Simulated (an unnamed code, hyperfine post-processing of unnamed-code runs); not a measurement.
# LiMnO2: working out a paramagnetic 7Li shift

A spin-polarised calculation (DFT, PBEsol+U, plane-wave PAW, default files (PAW set soft_2), collinear spin, scalar-relativistic; the unnamed code) with all Mn moments parallel (S = 2 each) puts a spin density ρ↑ − ρ↓ of 0.0221 e/Å³, counted along the moments, at one Li nucleus (8 Mn through links of 87 to 93° (4), 115 to 122° (3) and 166° (2)). Take g = 2, spin-only moments and Θ = 0 K (a pure Curie law); γ/2π of 7Li is 16.5483 MHz/T.

**Task.** Find the contact field, the hyperfine constant and the contact shift at 320 K and 380 K, supposing that the crystal is a paramagnet with these local moments at both.

1. A spin density ρ_s carries a moment density μB ρ_s, and the contact field is B_c = (2μ₀/3) μB ρ_s. For 1 e/Å³ that is 7.769 T, so B_c = 0.1717 T.

2. With H = A S·I summed over the ions, A = γB_c/(2πS) = 16.5483 × 0.1717 / 2 = 1.42 MHz.

3. In a field B0 the paramagnet reaches only a fraction of saturation, M/M_sat = g μB (S + 1) B0 / [3 k_B (T − Θ)]. At 320 K this is 4.1982e-03 per tesla, or 4.91 % at 11.7 T.

4. The shift is that fraction of B_c over B0, so B0 drops out: δ = 0.1717 × 4.1982e-03 × 10⁶ = 721 ppm at 320 K.

5. At 380 K it scales by (320 − Θ)/(380 − Θ) = 0.842, to 607 ppm.

6. The sign says that the spin at the nucleus is parallel to the Mn moments, as where half-filled orbitals delocalise onto the site. Over this level and the 2 others of the session's ladder with the same moment and an open gap (any hybrids aside), the field runs from 0.172 to 0.317 T. Spin flips in this cell gave a rough Θ of -276 K, not relied on, which would scale the first shift by 0.54. Orbital and pseudocontact parts are not included.

Cost of the run (unnamed code, SCF and fields at the nuclei, PBEsol+U, spin-polarised, LiMnO2, 8 atoms, k-mesh 5×8×5, cutoff 420 eV): 29 s of wall time on 4 threads of Arm Neoverse V2, shared host.

[Hosts, paths, dates, database ids (printed as entryN), source tags and the programs' standing remarks are cut or masked in the printed files.]
